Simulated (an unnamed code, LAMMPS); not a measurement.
**Na+ FSI- in dimethoxyethane and ethylene carbonate and a fluorinated ether (TTE) at 350 K (144 atoms), the geometry as built**

2 dimethoxyethane, 2 ethylene carbonate, 4 a fluorinated ether (TTE), 2 Na+, 2 FSI- placed at random, at 1.47 g/cm³; overlaps pushed apart, then 10 ps at 550 K with Joung-Cheatham ions (J. Phys. Chem. B 112, 9020 (2008)); MMFF94 bonds, angles, torsions, charges and radii (Halgren, J. Comput. Chem. 17, 490 (1996)) in harmonic and 12-6 forms; charges of ions scaled by 0.8. Snapshot after 30 ps at 350 K and fixed volume.

Geometry: the geometry as built. Computed with the unnamed code: Kohn-Sham DFT, BLYP+D4, PAW (set soft_2), plane waves; cutoff 420 eV, Γ point, fixed occupations; density 1.47 g/cm³.

Cell vectors (Å):

```
12.405 0.000 0.000
0.000 12.405 0.000
0.000 0.000 12.405
```

Positions in Å, forces in eV/Å, q the Löwdin charge in e:

```tsv
atom	x	y	z	q	fx	fy	fz
F1	2.993	9.614	7.766	-0.24	-1.052	-0.626	-0.438
C2	3.710	9.852	8.888	0.49	1.000	1.099	-1.676
F3	4.951	9.223	8.649	-0.26	-1.036	0.403	1.046
C4	2.954	9.360	10.090	0.77	-1.532	-0.624	1.303
F5	3.705	9.495	11.227	-0.23	0.307	0.736	-0.261
F6	2.700	8.017	10.069	-0.24	0.010	-0.496	-0.702
O7	1.658	10.032	10.199	-0.33	2.858	-1.412	-0.380
C8	1.266	9.882	11.570	-0.07	0.810	1.485	0.314
C9	12.267	10.341	11.636	0.62	-0.189	-1.323	-1.069
F10	11.470	9.288	11.177	-0.26	-0.415	0.437	0.886
F11	12.123	11.330	10.717	-0.25	-1.154	0.844	0.127
C12	11.943	10.835	0.609	0.49	-1.169	1.315	0.396
F13	10.594	10.982	0.803	-0.25	-0.209	-0.598	-0.014
F14	0.042	10.005	1.506	-0.23	0.372	-2.373	1.509
H15	3.798	10.952	8.897	0.23	0.640	-0.241	0.585
H16	1.354	8.871	11.923	0.23	0.099	-0.417	0.278
H17	1.859	10.617	12.143	0.22	0.019	-0.580	0.133
H18	0.014	11.747	0.888	0.23	0.240	1.421	-0.720
F19	7.897	7.926	5.332	-0.24	0.558	0.398	-1.093
C20	6.668	7.634	5.795	0.49	-0.296	-0.433	-0.469
F21	6.836	6.505	6.530	-0.24	-0.558	-0.830	-0.024
C22	5.533	7.418	4.652	0.76	1.076	-1.190	-0.764
F23	5.075	8.533	4.080	-0.22	0.008	1.208	0.330
F24	4.446	6.864	5.274	-0.26	-0.152	-0.165	0.943
O25	5.926	6.607	3.571	-0.32	0.587	-0.173	1.231
C26	4.744	6.238	2.864	-0.08	-1.792	0.321	1.239
C27	5.041	5.860	1.458	0.63	0.484	1.313	0.863
F28	5.781	4.761	1.588	-0.23	0.985	-1.931	-1.003
F29	5.831	6.830	0.869	-0.25	-0.620	0.095	0.013
C30	3.759	5.682	0.649	0.47	-0.508	-0.392	0.002
F31	4.022	5.357	11.746	-0.26	0.471	1.005	0.047
F32	3.017	4.624	1.064	-0.23	0.546	-0.393	0.802
H33	6.395	8.404	6.478	0.22	-0.743	0.883	0.397
H34	4.256	5.395	3.349	0.22	0.167	-0.593	0.015
H35	3.987	7.009	3.025	0.20	0.057	0.251	-0.897
H36	3.141	6.579	0.731	0.21	0.033	0.194	-0.346
F37	10.564	3.784	2.560	-0.25	-0.001	-1.043	-0.563
C38	11.509	4.731	2.790	0.51	-0.391	0.579	1.692
F39	10.757	5.855	3.016	-0.25	0.509	0.685	0.175
C40	0.013	4.924	1.584	0.77	0.400	1.323	-2.162
F41	0.677	3.801	1.387	-0.21	0.076	-1.992	0.475
F42	1.048	5.838	1.764	-0.27	-0.824	0.932	1.187
O43	11.785	5.328	0.360	-0.33	-0.774	-0.450	2.278
C44	0.155	4.845	11.690	-0.04	0.336	-1.515	0.145
C45	12.058	5.458	10.445	0.62	0.027	0.570	-0.170
F46	12.217	6.847	10.550	-0.27	-0.574	-0.129	-0.115
F47	10.737	5.161	10.199	-0.24	0.207	0.108	0.030
C48	0.453	5.041	9.234	0.49	-0.619	0.095	-1.169
F49	0.103	5.843	8.181	-0.26	-0.378	0.257	-0.417
F50	1.738	5.360	9.518	-0.26	0.975	0.170	-0.046
H51	12.094	4.424	3.713	0.23	-0.322	0.501	-0.962
H52	1.203	5.121	11.878	0.19	-0.315	-0.271	-0.564
H53	0.048	3.728	11.589	0.20	0.232	1.149	0.032
H54	0.347	4.017	8.878	0.22	0.095	-0.199	0.547
F55	2.478	8.767	3.839	-0.24	-0.102	1.234	0.551
C56	2.215	9.879	4.639	0.48	-0.771	0.450	-0.711
F57	1.252	10.686	4.053	-0.25	0.068	-0.315	-0.679
C58	3.388	10.826	4.912	0.76	2.788	1.657	-2.867
F59	4.376	10.323	5.691	-0.24	-0.556	-0.535	1.175
F60	2.991	12.007	5.459	-0.24	-1.100	-0.787	1.320
O61	4.029	11.254	3.696	-0.35	-0.286	-1.043	0.748
C62	5.172	12.141	3.989	-0.09	-1.431	-0.210	-0.302
C63	6.489	11.482	3.695	0.63	-0.136	0.813	-0.201
F64	6.587	11.256	2.356	-0.26	0.216	-0.697	-0.722
F65	6.619	10.310	4.378	-0.25	0.606	0.120	-0.020
C66	7.635	0.020	4.094	0.47	0.690	-1.137	-1.141
F67	8.862	11.772	3.858	-0.28	-0.459	0.481	-0.270
F68	7.538	1.128	3.280	-0.25	0.405	0.025	0.423
H69	1.738	9.586	5.536	0.24	-0.073	-0.906	1.250
H70	4.929	0.591	3.380	0.25	0.612	0.390	-0.456
H71	5.194	0.085	5.001	0.22	-0.198	0.125	0.754
H72	7.634	0.227	5.128	0.22	-0.166	0.822	1.246
C73	6.002	3.345	5.305	-0.21	0.565	0.237	1.270
O74	6.150	2.180	6.197	-0.37	-0.979	0.508	-1.295
C75	7.185	2.317	7.156	-0.02	-1.550	-0.540	0.793
C76	7.067	1.041	8.046	-0.02	-1.736	2.511	1.191
O77	7.397	12.252	7.482	-0.34	1.471	-1.135	-1.961
C78	7.463	11.218	8.441	-0.21	-0.892	0.258	0.251
H79	6.894	3.383	4.683	0.18	0.237	0.340	-0.183
H80	5.134	3.262	4.637	0.20	0.071	-0.292	0.566
H81	5.941	4.264	5.968	0.17	-0.078	-0.736	-0.880
H82	8.142	2.219	6.684	0.16	1.017	0.685	-0.395
H83	7.015	3.308	7.755	0.16	0.664	-1.633	-0.656
H84	7.793	1.207	8.816	0.17	0.084	0.422	1.329
H85	5.994	0.947	8.399	0.15	0.929	0.544	0.264
H86	6.418	11.014	8.720	0.18	0.477	-0.160	0.758
H87	7.849	10.403	7.930	0.21	0.385	-1.949	-1.323
H88	8.198	11.282	9.269	0.16	-0.522	0.997	0.173
C89	11.152	9.596	8.313	-0.22	0.843	-0.452	0.053
O90	11.773	10.739	7.690	-0.38	0.084	-0.288	-0.393
C91	10.902	11.198	6.655	-0.04	-0.618	0.576	-0.814
C92	11.188	0.222	6.219	-0.07	-1.809	-0.132	1.768
O93	11.108	1.097	7.385	-0.37	0.490	0.184	-0.256
C94	11.142	2.472	6.963	-0.20	-0.057	0.296	-1.226
H95	10.640	9.974	9.170	0.19	-0.211	-0.074	0.966
H96	10.372	9.135	7.717	0.19	0.146	-0.228	-0.658
H97	11.952	8.865	8.546	0.21	-0.556	0.328	0.119
H98	11.021	10.580	5.764	0.19	-0.002	-0.309	-0.202
H99	9.876	11.067	7.012	0.16	-0.121	0.379	-0.135
H100	12.082	0.300	5.708	0.22	2.262	0.238	-0.679
H101	10.447	0.588	5.528	0.19	-0.706	-0.257	-0.526
H102	10.279	2.618	6.270	0.15	0.468	0.137	0.106
H103	10.983	3.142	7.789	0.20	-0.126	-0.080	0.746
H104	12.089	2.803	6.446	0.16	-1.062	-0.731	0.409
O105	11.279	2.127	10.336	-0.40	-0.729	-0.532	0.645
C106	10.400	1.788	11.110	0.71	0.010	0.425	-0.698
O107	10.525	0.911	12.159	-0.29	1.701	0.487	-0.863
C108	9.509	1.295	0.663	-0.05	-0.824	-0.393	0.965
C109	8.430	1.604	12.126	-0.04	-2.197	1.047	0.858
O110	9.096	2.252	11.074	-0.28	1.627	0.651	-1.417
H111	9.132	0.468	1.223	0.24	0.555	-0.685	0.902
H112	9.825	2.140	1.279	0.20	0.092	-0.142	0.025
H113	7.951	0.703	11.748	0.19	-0.282	-0.110	-0.058
H114	7.699	2.288	0.192	0.22	0.220	-0.334	-0.600
O115	5.715	6.025	9.475	-0.42	0.321	0.693	-0.292
C116	6.777	6.388	9.916	0.73	1.314	-0.750	0.757
O117	7.106	6.417	11.255	-0.28	-0.864	0.019	-0.816
C118	8.548	6.498	11.321	-0.05	0.063	-0.610	0.533
C119	8.827	7.321	10.108	-0.04	0.490	-0.801	-0.580
O120	7.898	6.654	9.184	-0.29	-0.563	0.838	-0.694
H121	8.872	6.980	12.207	0.24	-0.030	0.584	1.160
H122	8.897	5.449	11.372	0.21	0.171	0.585	-0.510
H123	8.508	8.359	10.233	0.19	0.069	0.071	0.038
H124	9.844	7.248	9.718	0.22	-0.278	0.061	-0.080
N125	3.069	2.079	5.794	-0.83	0.606	0.154	-0.309
S126	2.508	2.439	7.172	2.48	0.303	-1.039	3.239
O127	3.482	2.975	8.078	-0.76	1.177	-1.087	-0.301
O128	1.549	1.508	7.727	-0.76	0.206	-0.633	-0.115
F129	1.639	3.705	6.973	-0.40	-1.646	2.096	-0.120
S130	2.047	2.546	4.711	2.40	-2.345	0.484	-3.848
O131	0.815	1.784	4.511	-0.73	0.433	0.253	0.877
O132	1.905	3.993	4.563	-0.73	0.521	-0.578	-0.286
F133	2.863	2.050	3.442	-0.41	1.059	0.031	-0.626
N134	3.405	1.553	0.128	-0.83	0.719	0.354	0.596
S135	2.225	1.698	11.555	2.45	-2.385	0.111	-1.741
O136	1.878	0.519	10.785	-0.77	0.673	-0.299	-0.362
O137	2.080	2.973	10.862	-0.75	-0.762	-1.609	0.901
F138	1.091	1.694	0.208	-0.39	-1.169	0.011	1.372
S139	4.763	1.611	11.747	2.39	3.771	-0.009	-0.380
O140	5.145	0.372	11.117	-0.73	-0.395	-0.428	-0.548
O141	5.174	2.847	11.036	-0.73	-0.341	-2.056	1.529
F142	5.739	1.609	0.635	-0.41	-0.456	0.255	0.580
Na143	0.356	12.386	8.987	0.77	0.349	0.659	-0.338
Na144	3.880	4.616	9.813	0.78	0.978	2.709	-1.664
```

The force components of 0.91 eV/Å r.m.s. hold both thermal displacement and the mismatch between the potential that made the cell and DFT, above all in bond lengths inside molecules. The network of contacts between molecules at the start is that of the classical potential that made the cell, and needn't be the one that DFT or experiment would give. The program warns that the dispersion model switches its C6 values near this geometry, which can put artefacts into forces and pressure. The density was typed from a rule of thumb and may lie off the real one at this temperature. Only the Γ point is sampled, in a cell whose shortest periodic width is 12 Å. The Löwdin charges lack the electrons that the projection spills, 0.053 e an atom on average.

The r.m.s. force component is 0.909 eV/Å; the longest force, 4.53 eV/Å, acts on S130.

Run time: 37 s on 8 threads of Arm Neoverse V1, shared host (unnamed code, SCF and DOS, BLYP+D4, NaH22C17S2NO11F18, 144 atoms, k-mesh 1×1×1, cutoff 420 eV).

[Logs are printed without paths, hosts, clocks, repeated set-up lines and the standing remarks that a program may print on its own settings, such as how far it seeks lower states.]

[Hosts, paths, dates, database ids (printed as entryN), source tags and the programs' standing remarks are cut or masked in the printed files.]

[The MMFF94 radii named for the starting cell were scaled by 0.96; in molecules described by MMFF94, hydrogen bound to N, O or S took a small fixed 12-6 site in their place.]
